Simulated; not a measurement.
# TlCl (Pm-3m): converging a phonon calculation, part 3 of 3

How do the frequencies of TlCl (Pm-3m) move with q mesh, k mesh and cutoff?

DFT LDA, scalar-relativistic, plane waves, PAW; PAW set soft_1.

So far, highest frequency on the path or at a solved wavevector (cm⁻¹): 177 in steps 3, 4, 6 and 11. The relaxed cell has a = 3.694 Å (conventional setting).

The database entry behind the starting cell differs from later determinations by our own check (0.1 to 0.3 % short, probably kX units), so it need not match the best structure at ambient conditions.

## (14) Another cutoff, cutoff 170 eV, q mesh 2×2×2

The cutoff is set to 170 eV on a small fixed q mesh.

Contents of input.yaml:

```yaml
crystal:
  lattice:
    - [3.6939285302, 0.0, 0.0]
    - [0.0, 3.6939285302, 0.0]
    - [0.0, 0.0, 3.6939285302]
  atoms:
    - { symbol: Tl, position: [0.0, 0.0, 0.0] }
    - { symbol: Cl, position: [0.5, 0.5, 0.5] }
kpoints:
  mp_grid: { grid: [12, 12, 12] }
hamiltonian:
  xc: lda
  pseudopotentials: { kind: paw, paw: { folder: soft_1 }, xc_functional: pbe }
scf:
  occupations: { method: fixed }
output:
  eigenvalues: true
phonons:
  method: dfpt
  qmesh: [2, 2, 2]
  temperatures: { t_max: 1000, t_step: 50 }
  qpath:
    path:
      - [[0.0, 0.0, 0.0], [0.0, 0.5, 0.0], [0.5, 0.5, 0.0], [0.0, 0.0, 0.0], [0.5, 0.5, 0.5], [0.0, 0.5, 0.0]]
      - [[0.5, 0.5, 0.5], [0.5, 0.5, 0.0]]
    npoints: 10
basis:
  ecutwfc: 170
```

On the command line:

```console
> dft run input.yaml --threads 4 --pin off --max-ram 10240MiB --backend cpu --events-out ev --progress --plain --runs-dir out
```

Numbers of over 12 decimals in the logs are rounded to 6 here.

The program printed:

```text
Warning: basis.ecutwfc = 170 eV is below the records' recommended 420 eV, and the density's cutoff is lower with it unless basis.ecutrho_ratio is high enough to keep the records' density cutoff: compare with a run at a higher cutoff
[...]
Crystal: 2 atoms, lattice volume = 50.404 Å³
Basis set: ecut = 170 eV, 251 PW (Γ), exchange–correlation on 32×32×32 points (8 copies of the dense FFT grid, shifted against one another)
Bands: 14, of which v1, the nominal top of the filled ones, is band 10 counted from 1 (9 counted from 0)
Symmetry: 48 space group operations
k-points: 84 of 1728
[...]
SCF iter   1: F=—  HF=-12185.530249 eV  |F-HF|=—  |Δ(HF+E_count)|=         —  Δρ=7.43e-2  dr2=2.10e0  ethr=3.10e-3  ⟨swp⟩=4.0  Hψ=5608  notcnv=0  defer=36
[...]
SCF iter   8: F=-12184.547522 eV  HF=-12184.547522 eV  |F-HF|=3.64e-12  |Δ(HF+E_count)|=  1.02e-10  Δρ=5.83e-8  dr2=1.40e-12  ethr=1.00e-12  ⟨swp⟩=4.8  Hψ=6662  notcnv=0
SCF 1 converged in 8 iterations: F = -12184.547522 eV  dr2 = 1.40e-12
[...]
k-points: 196 of 1728 (irreducible under 8 space group operations, time reversal used)
[...]
SCF iter   3: F=-12184.547522 eV  HF=-12184.547522 eV  |F-HF|=9.09e-12  |Δ(HF+E_count)|=  5.46e-12  Δρ=3.48e-8  dr2=2.20e-13  ethr=1.00e-12  ⟨swp⟩=1.0  Hψ=6272  notcnv=0
SCF 2 converged in 3 iterations: F = -12184.547522 eV  dr2 = 2.20e-13
[...]
SCF converged after 8 iterations
Free energy (F): -12184.547522 eV
[...]
Internal energy: -12184.547522 eV  (E = F + TS)
E sigma→0 (E₀):  -12184.547522 eV
Fermi energy:    6.485584 eV
[...]
--- Band table (eV; the first three rows and the last of 84) ---
  k-point 0: bands = [... 6 lower, 1.3176, 4.6667, 4.6667, 4.6667, 14.2856, 14.2856, 15.1444, 15.1444]
  k-point 1: bands = [... 6 lower, 1.2269, 4.7015, 4.7015, 4.7283, 13.6973, 14.3206, 15.0293, 15.0293]
  k-point 2: bands = [... 6 lower, 0.9893, 4.7996, 4.7996, 4.9379, 12.5475, 14.4218, 14.7160, 14.7160]
  k-point 83: bands = [... 6 lower, 3.9016, 4.1014, 4.1014, 4.1014, 8.7091, 8.7091, 8.7091, 20.0283]
[...]
ASR residual: 4.101e-5 → 0.000e0 eV/Å²; symmetrization residual: 1.310e-5 eV/Å²
  ASR residual per site (eV/Å²): 1.33e-5 4.10e-5
  Γ frequencies (cm⁻¹): 0.00 0.00 0.00 117.73 117.73 117.73
  Unit cell's response to a homogeneous field, on a k mesh of 12×12×12: 1 representative field direction (Σ response iterations 7)
  ε∞ (high-frequency dielectric tensor):
        5.737398    -0.000000    -0.000000
       -0.000000     5.737398     0.000000
       -0.000000     0.000000     5.737398
  ε⁰ (static dielectric tensor): not given — the deck does not say what the cell's rigid motions are, and on a molecule in a box or a wire the rigid rotations would enter the sum over the modes at Γ. For a crystal or a slab, whose only rigid motions are the translations, set phonons.rigid_motions: translations.
  Born effective charges Z* (e; rows j = field, columns β = displacement):
    site 0:
         1.96812   -0.00000   -0.00000
        -0.00000    1.96812    0.00000
         0.00000    0.00000    1.96812
    site 1:
        -1.96812    0.00000    0.00000
         0.00000   -1.96812    0.00000
         0.00000    0.00000   -1.96812
  Z* charge neutrality: 1.003e-5 e pre-enforcement
  k-mesh period / interband length: 44.3 Å / 2.98 Å = 14.88 at k = (0.0000, 0.0000, -0.5000), direct gap 1.951 eV — 14 or more, which is no proof of convergence
  optical modes at Γ without the LO–TO term, one row a degenerate level:
      ω (cm⁻¹)  modes    IR ((D/Å)²/amu)
        117.73      3             8.8743
  optical modes at Γ + LO–TO along q̂ = [1.0000, 0.0000, 0.0000]:
      ω (cm⁻¹)  modes    IR ((D/Å)²/amu)
        117.73      2             5.9162
        188.89      1             2.9581
  optical modes at Γ + LO–TO along q̂ = [0.0000, 1.0000, 0.0000]:
      ω (cm⁻¹)  modes    IR ((D/Å)²/amu)
        117.73      2             5.9162
        188.89      1             2.9581
  optical modes at Γ + LO–TO along q̂ = [0.0000, 0.0000, 1.0000]:
      ω (cm⁻¹)  modes    IR ((D/Å)²/amu)
        117.73      2             5.9162
        188.89      1             2.9581
--- Phonons (arbitrary-q DFPT): 4 irreducible q on the 2×2×2 mesh ---
[...]
interpolated dispersion: 63 rows × 6 modes
[...]
```

Run time: 14 s. Hardware: 4 threads of Arm Neoverse V2, shared host; peak memory 0.4 GiB; 48 s of CPU time.

The run finished; it serves as a test, and its numbers are not taken as the result.

## (15) Another cutoff, cutoff 230 eV, q mesh 2×2×2

The cutoff is set to 230 eV on a small fixed q mesh.

input.yaml: that of step 14 with these lines changed.

```diff
@@ -27,2 +27,2 @@
 basis:
-  ecutwfc: 170
+  ecutwfc: 230
```

The program printed:

```text
[...]
Crystal: 2 atoms, lattice volume = 50.404 Å³
Basis set: ecut = 230 eV, 389 PW (Γ), exchange–correlation on 40×40×40 points (8 copies of the dense FFT grid, shifted against one another)
Bands: 14, of which v1, the nominal top of the filled ones, is band 10 counted from 1 (9 counted from 0)
Symmetry: 48 space group operations
k-points: 84 of 1728
[...]
SCF iter   1: F=—  HF=-12193.901256 eV  |F-HF|=—  |Δ(HF+E_count)|=         —  Δρ=4.21e-2  dr2=1.69e0  ethr=3.10e-3  ⟨swp⟩=4.0  Hψ=5500  notcnv=0  defer=89
[...]
SCF iter   9: F=-12193.316745 eV  HF=-12193.316745 eV  |F-HF|=1.09e-11  |Δ(HF+E_count)|=  2.36e-11  Δρ=3.28e-8  dr2=1.14e-12  ethr=1.00e-12  ⟨swp⟩=6.4  Hψ=6064  notcnv=0
SCF 1 converged in 9 iterations: F = -12193.316745 eV  dr2 = 1.14e-12
[...]
k-points: 196 of 1728 (irreducible under 8 space group operations, time reversal used)
[...]
SCF iter   5: F=-12193.316745 eV  HF=-12193.316745 eV  |F-HF|=2.18e-11  |Δ(HF+E_count)|=  3.27e-11  Δρ=4.54e-7  dr2=7.58e-11  ethr=1.00e-12  ⟨swp⟩=5.2  Hψ=8071  notcnv=0
SCF 2 converged in 5 iterations: F = -12193.316745 eV  dr2 = 7.58e-11
[...]
Bands: 11, of which v1, the nominal top of the filled ones, is band 10 counted from 1 (9 counted from 0)
k-points: 56 of 1728
[...]
Eigensolver: Dense (56 Hₖ)
SCF iter   1: F=—  HF=-12194.000892 eV  |F-HF|=—  |Δ(HF+E_count)|=         —  Δρ=1.23e-2  dr2=3.78e-2  ethr=1.00e-1
[...]
SCF iter   6: F=-12193.978717 eV  HF=-12193.978717 eV  |F-HF|=2.35e-10  |Δ(HF+E_count)|=   8.19e-8  Δρ=2.39e-6  dr2=1.58e-9  ethr=3.88e-9
SCF 1 converged in 6 iterations: F = -12193.978717 eV  dr2 = 1.58e-9
[...]
SCF converged after 9 iterations
Free energy (F): -12193.316745 eV
[...]
Internal energy: -12193.316745 eV  (E = F + TS)
E sigma→0 (E₀):  -12193.316745 eV
Fermi energy:    6.613953 eV
[...]
--- Band table (eV; the first three rows and the last of 84) ---
  k-point 0: bands = [... 6 lower, 1.5910, 4.5694, 4.5694, 4.5694, 13.9555, 13.9555, 14.8141, 14.8141]
  k-point 1: bands = [... 6 lower, 1.4845, 4.6037, 4.6037, 4.6549, 13.3816, 13.9926, 14.6389, 14.6389]
  k-point 2: bands = [... 6 lower, 1.2122, 4.7023, 4.7023, 4.8965, 12.2513, 14.1030, 14.3008, 14.3008]
  k-point 83: bands = [... 6 lower, 4.0380, 4.0380, 4.0380, 4.3606, 8.5220, 8.5220, 8.5220, 19.8857]
[...]
ASR residual: 1.778e-5 → 0.000e0 eV/Å²; symmetrization residual: 1.681e-5 eV/Å²
  ASR residual per site (eV/Å²): 1.78e-5 1.26e-5
  Γ frequencies (cm⁻¹): 0.00 0.00 0.00 60.62 60.62 60.62
  Unit cell's response to a homogeneous field: 3 representative field directions (Σ response iterations 15)
  ε∞ (high-frequency dielectric tensor):
        6.296755     0.000000     0.000000
        0.000000     6.296755    -0.000000
        0.000000    -0.000000     6.296755
[...]
Born effective charges Z* (e; rows j = field, columns β = displacement):
    site 0:
         2.15753    0.00000    0.00000
        -0.00000    2.15753    0.00000
         0.00000    0.00000    2.15753
    site 1:
        -2.15753   -0.00000    0.00000
         0.00000   -2.15753    0.00000
         0.00000    0.00000   -2.15753
  Z* charge neutrality: 2.296e-2 e pre-enforcement
  solved inside a basis spanned on the 12×12×12 k-mesh, on 12×12×12 k-points, its susceptibility summed on 16×16×16: ε∞ is read to err by 4.1e-2, Z* by 3.8e-2 e; Z* is corrected for what the basis lacks
  optical modes at Γ without the LO–TO term, one row a degenerate level:
      ω (cm⁻¹)  modes    IR ((D/Å)²/amu)
         60.62      3            10.6647
  optical modes at Γ + LO–TO along q̂ = [1.0000, 0.0000, 0.0000]:
      ω (cm⁻¹)  modes    IR ((D/Å)²/amu)
         60.62      2             7.1098
        166.02      1             3.5549
  optical modes at Γ + LO–TO along q̂ = [0.0000, 1.0000, 0.0000]:
      ω (cm⁻¹)  modes    IR ((D/Å)²/amu)
         60.62      2             7.1098
        166.02      1             3.5549
  optical modes at Γ + LO–TO along q̂ = [0.0000, 0.0000, 1.0000]:
      ω (cm⁻¹)  modes    IR ((D/Å)²/amu)
         60.62      2             7.1098
        166.02      1             3.5549
--- Phonons (arbitrary-q DFPT): 4 irreducible q on the 2×2×2 mesh ---
[...]
interpolated dispersion: 63 rows × 6 modes
[...]
```

The job ended after 35 s (4 threads; peak memory 0.74 GiB; 2.2 min of CPU time).

The run finished; it serves as a test, and its numbers are not taken as the result.

## (16) Another cutoff, cutoff 290 eV, q mesh 2×2×2

The cutoff is set to 290 eV on a small fixed q mesh.

input.yaml: that of step 15 with these lines changed.

```diff
@@ -27,2 +27,2 @@
 basis:
-  ecutwfc: 230
+  ecutwfc: 290
```

The program printed:

```text
[...]
Crystal: 2 atoms, lattice volume = 50.404 Å³
Basis set: ecut = 290 eV, 587 PW (Γ), exchange–correlation on 48×48×48 points (8 copies of the dense FFT grid, shifted against one another)
Bands: 14, of which v1, the nominal top of the filled ones, is band 10 counted from 1 (9 counted from 0)
Symmetry: 48 space group operations
k-points: 84 of 1728
[...]
SCF iter   1: F=—  HF=-12194.697194 eV  |F-HF|=—  |Δ(HF+E_count)|=         —  Δρ=4.44e-2  dr2=1.94e0  ethr=3.10e-3  ⟨swp⟩=4.0  Hψ=5594  notcnv=0  defer=105
[...]
SCF iter   9: F=-12194.033598 eV  HF=-12194.033598 eV  |F-HF|=1.82e-12  |Δ(HF+E_count)|=  1.82e-12  Δρ=3.67e-8  dr2=1.42e-12  ethr=1.00e-12  ⟨swp⟩=5.0  Hψ=4365  notcnv=0
SCF 1 converged in 9 iterations: F = -12194.033598 eV  dr2 = 1.42e-12
[...]
k-points: 196 of 1728 (irreducible under 8 space group operations, time reversal used)
[...]
SCF iter   7: F=-12194.033598 eV  HF=-12194.033598 eV  |F-HF|=2.73e-11  |Δ(HF+E_count)|=  5.28e-11  Δρ=3.38e-7  dr2=5.08e-11  ethr=1.00e-12  ⟨swp⟩=5.6  Hψ=10223  notcnv=0
SCF 2 converged in 7 iterations: F = -12194.033598 eV  dr2 = 5.08e-11
[...]
Bands: 11, of which v1, the nominal top of the filled ones, is band 10 counted from 1 (9 counted from 0)
k-points: 56 of 1728
[...]
Eigensolver: Dense (56 Hₖ)
SCF iter   1: F=—  HF=-12194.052683 eV  |F-HF|=—  |Δ(HF+E_count)|=         —  Δρ=1.35e-3  dr2=3.65e-4  ethr=1.00e-1
[...]
SCF iter   5: F=-12194.052472 eV  HF=-12194.052472 eV  |F-HF|=1.66e-9  |Δ(HF+E_count)|=   4.67e-7  Δρ=7.02e-6  dr2=1.17e-8  ethr=7.61e-9
SCF 1 converged in 5 iterations: F = -12194.052472 eV  dr2 = 1.17e-8
[...]
SCF converged after 9 iterations
Free energy (F): -12194.033598 eV
[...]
Internal energy: -12194.033598 eV  (E = F + TS)
E sigma→0 (E₀):  -12194.033598 eV
Fermi energy:    6.625067 eV
[...]
--- Band table (eV; the first three rows and the last of 84) ---
  k-point 0: bands = [... 6 lower, 1.6208, 4.5537, 4.5537, 4.5537, 13.9186, 13.9186, 14.7106, 14.7106]
  k-point 1: bands = [... 6 lower, 1.5125, 4.5898, 4.5898, 4.6418, 13.3395, 13.9600, 14.5894, 14.5894]
  k-point 2: bands = [... 6 lower, 1.2367, 4.6899, 4.6899, 4.8855, 12.2123, 14.0725, 14.2588, 14.2588]
  k-point 83: bands = [... 6 lower, 4.0373, 4.0373, 4.0373, 4.4151, 8.4915, 8.4915, 8.4915, 19.8727]
[...]
ASR residual: 2.601e-5 → 0.000e0 eV/Å²; symmetrization residual: 2.471e-7 eV/Å²
  ASR residual per site (eV/Å²): 2.60e-5 2.18e-5
  Γ frequencies (cm⁻¹): 0.00 0.00 0.00 64.47 64.47 64.47
[...]
ε∞ (high-frequency dielectric tensor):
        6.325409     0.000000     0.000000
        0.000000     6.325409     0.000000
        0.000000     0.000000     6.325409
[...]
Born effective charges Z* (e; rows j = field, columns β = displacement):
    site 0:
         2.17147   -0.00000    0.00000
         0.00000    2.17147   -0.00000
         0.00000    0.00000    2.17147
    site 1:
        -2.17147    0.00000    0.00000
        -0.00000   -2.17147    0.00000
         0.00000   -0.00000   -2.17147
  Z* charge neutrality: 2.334e-3 e pre-enforcement
[...]
optical modes at Γ without the LO–TO term, one row a degenerate level:
      ω (cm⁻¹)  modes    IR ((D/Å)²/amu)
         64.47      3            10.8028
  optical modes at Γ + LO–TO along q̂ = [1.0000, 0.0000, 0.0000]:
      ω (cm⁻¹)  modes    IR ((D/Å)²/amu)
         64.47      2             7.2019
        168.06      1             3.6009
  optical modes at Γ + LO–TO along q̂ = [0.0000, 1.0000, 0.0000]:
      ω (cm⁻¹)  modes    IR ((D/Å)²/amu)
         64.47      2             7.2019
        168.06      1             3.6009
  optical modes at Γ + LO–TO along q̂ = [0.0000, 0.0000, 1.0000]:
      ω (cm⁻¹)  modes    IR ((D/Å)²/amu)
         64.47      2             7.2019
        168.06      1             3.6009
--- Phonons (arbitrary-q DFPT): 4 irreducible q on the 2×2×2 mesh ---
[...]
interpolated dispersion: 63 rows × 6 modes
[...]
```

Run time: 32 s. Hardware: 4 threads; peak memory 0.62 GiB; 2 min of CPU time.

The run finished; it serves as a test, and its numbers are not taken as the result.

## (17) Another cutoff, cutoff 360 eV, q mesh 2×2×2

The cutoff is set to 360 eV on a small fixed q mesh.

input.yaml: that of step 16 with these lines changed.

```diff
@@ -27,2 +27,2 @@
 basis:
-  ecutwfc: 290
+  ecutwfc: 360
```

The program printed:

```text
[...]
Crystal: 2 atoms, lattice volume = 50.404 Å³
Basis set: ecut = 360 eV, 751 PW (Γ), exchange–correlation on 48×48×48 points (8 copies of the dense FFT grid, shifted against one another)
Bands: 14, of which v1, the nominal top of the filled ones, is band 10 counted from 1 (9 counted from 0)
Symmetry: 48 space group operations
k-points: 84 of 1728
[...]
optical modes at Γ + LO–TO along q̂ = [0.0000, 1.0000, 0.0000]:
      ω (cm⁻¹)  modes    IR ((D/Å)²/amu)
         64.15      2             7.2052
        167.94      1             3.6026
  optical modes at Γ + LO–TO along q̂ = [0.0000, 0.0000, 1.0000]:
      ω (cm⁻¹)  modes    IR ((D/Å)²/amu)
         64.15      2             7.2052
        167.94      1             3.6026
--- Phonons (arbitrary-q DFPT): 4 irreducible q on the 2×2×2 mesh ---
[...]
interpolated dispersion: 63 rows × 6 modes
[...]
[key lines of the parts left out:]
SCF converged after 9 iterations
Free energy (F): -12194.062693 eV
Fermi energy:    6.626493 eV
```

The job ended after 35 s (4 threads; peak memory 0.73 GiB).

Frequencies (cm⁻¹) solved at each irreducible wavevector; negative means imaginary. Frequencies by wavevector, by row:

```csv
q in reciprocal lattice units,star,mode 1,mode 2,mode 3,mode 4,mode 5,mode 6
0 0 0,1,0,0,0,64.2,64.2,64.2
0 0 -0.5,3,20.9,20.9,74.4,104.7,104.7,176.6
0 -0.5 -0.5,3,12.9,42.7,42.7,86.1,98.7,98.7
-0.5 -0.5 -0.5,1,48.2,48.2,48.2,149.2,149.2,149.2
```

The highest optical mode at the zone centre (no LO-TO term) is 64.2 cm⁻¹, +0.0 cm⁻¹ against the base run.

## (18) Another cutoff, cutoff 550 eV, q mesh 2×2×2

The cutoff is set to 550 eV on a small fixed q mesh.

input.yaml: that of step 17 with these lines changed.

```diff
@@ -27,2 +27,2 @@
 basis:
-  ecutwfc: 360
+  ecutwfc: 550
```

The program printed:

```text
[...]
Crystal: 2 atoms, lattice volume = 50.404 Å³
Basis set: ecut = 550 eV, 1419 PW (Γ), exchange–correlation on 60×60×60 points (8 copies of the dense FFT grid, shifted against one another)
Bands: 14, of which v1, the nominal top of the filled ones, is band 10 counted from 1 (9 counted from 0)
Symmetry: 48 space group operations
k-points: 84 of 1728
[...]
optical modes at Γ + LO–TO along q̂ = [0.0000, 1.0000, 0.0000]:
      ω (cm⁻¹)  modes    IR ((D/Å)²/amu)
         64.03      2             7.2076
        167.90      1             3.6038
  optical modes at Γ + LO–TO along q̂ = [0.0000, 0.0000, 1.0000]:
      ω (cm⁻¹)  modes    IR ((D/Å)²/amu)
         64.03      2             7.2076
        167.90      1             3.6038
--- Phonons (arbitrary-q DFPT): 4 irreducible q on the 2×2×2 mesh ---
[...]
interpolated dispersion: 63 rows × 6 modes
[...]
[key lines of the parts left out:]
SCF converged after 9 iterations
Free energy (F): -12194.064146 eV
Fermi energy:    6.626470 eV
```

It took 62 s on 4 threads; peak memory 0.94 GiB.

Frequencies (cm⁻¹) solved at each irreducible wavevector; negative means imaginary. Frequencies by wavevector, by row:

```csv
q in reciprocal lattice units,star,mode 1,mode 2,mode 3,mode 4,mode 5,mode 6
0 0 0,1,0,0,0,64,64,64
0 0 -0.5,3,20.8,20.8,74.4,104.7,104.7,176.6
0 -0.5 -0.5,3,12.9,42.7,42.7,86,98.6,98.6
-0.5 -0.5 -0.5,1,48.2,48.2,48.2,149.1,149.1,149.1
```

The highest optical mode at the zone centre (no LO-TO term) is 64.0 cm⁻¹, -0.1 cm⁻¹ against the base run.

## (19) Outcome

```
mean frequency, q mesh 2×2×2                                             : 77.7 cm⁻¹
mean frequency, q mesh 3×3×3                                             : 77.8 cm⁻¹
mean frequency, q mesh 6×6×6                                             : 77.9 cm⁻¹
highest optical mode at the zone centre (no LO-TO term), k-mesh 4×4×4    : 57.5 cm⁻¹
highest optical mode at the zone centre (no LO-TO term), k-mesh 6×6×6    : 63.5 cm⁻¹
highest optical mode at the zone centre (no LO-TO term), k-mesh 8×8×8    : 64.0 cm⁻¹
highest optical mode at the zone centre (no LO-TO term), k-mesh 12×12×12 : 64.1 cm⁻¹
highest optical mode at the zone centre (no LO-TO term), k-mesh 18×18×18 : 64.1 cm⁻¹
highest optical mode at the zone centre (no LO-TO term), cutoff 170 eV   : 118 cm⁻¹
highest optical mode at the zone centre (no LO-TO term), cutoff 230 eV   : 60.6 cm⁻¹
highest optical mode at the zone centre (no LO-TO term), cutoff 290 eV   : 64.5 cm⁻¹
highest optical mode at the zone centre (no LO-TO term), cutoff 360 eV   : 64.2 cm⁻¹
highest optical mode at the zone centre (no LO-TO term), cutoff 550 eV   : 64.0 cm⁻¹
```

What this shows: Over the whole q mesh series, coarse runs included, the mean frequency runs from 77.7 to 77.9 cm⁻¹; from 2×2×2 on it stays within 0.2 cm⁻¹ of the finest run (6×6×6), against a tolerance of 1.0. Over the whole k mesh series, coarse runs included, the lowest mode on the q mesh (acoustic modes at Γ apart) runs from 9.1 to 12.9 cm⁻¹; from 6×6×6 on all solved modes stay within 0.8 cm⁻¹ of the finest run (18×18×18), against a tolerance of 1.8. Over the whole cutoff series, coarse runs included, the lowest mode on the q mesh (acoustic modes at Γ apart) runs from 7.8 to 27.3 cm⁻¹; from 290 eV on all solved modes stay within 0.6 cm⁻¹ of the finest run (550 eV), against a tolerance of 1.8. All runs share the cell relaxed at the base settings, which is not exactly at rest under another k mesh or cutoff. Spin-orbit coupling is left out, which can matter for the heavy elements here. The PAW files were made for PBE and serve the other functionals too. These are harmonic frequencies at zero temperature: anharmonic shifts, linewidths and thermal expansion are left out.

[Logs are printed without paths, hosts, clocks, repeated set-up lines and the standing remarks that a program may print on its own settings, such as how far it seeks lower states.]

[Hosts, paths, dates, database ids (printed as entryN), source tags and the programs' standing remarks are cut or masked in the printed files.]
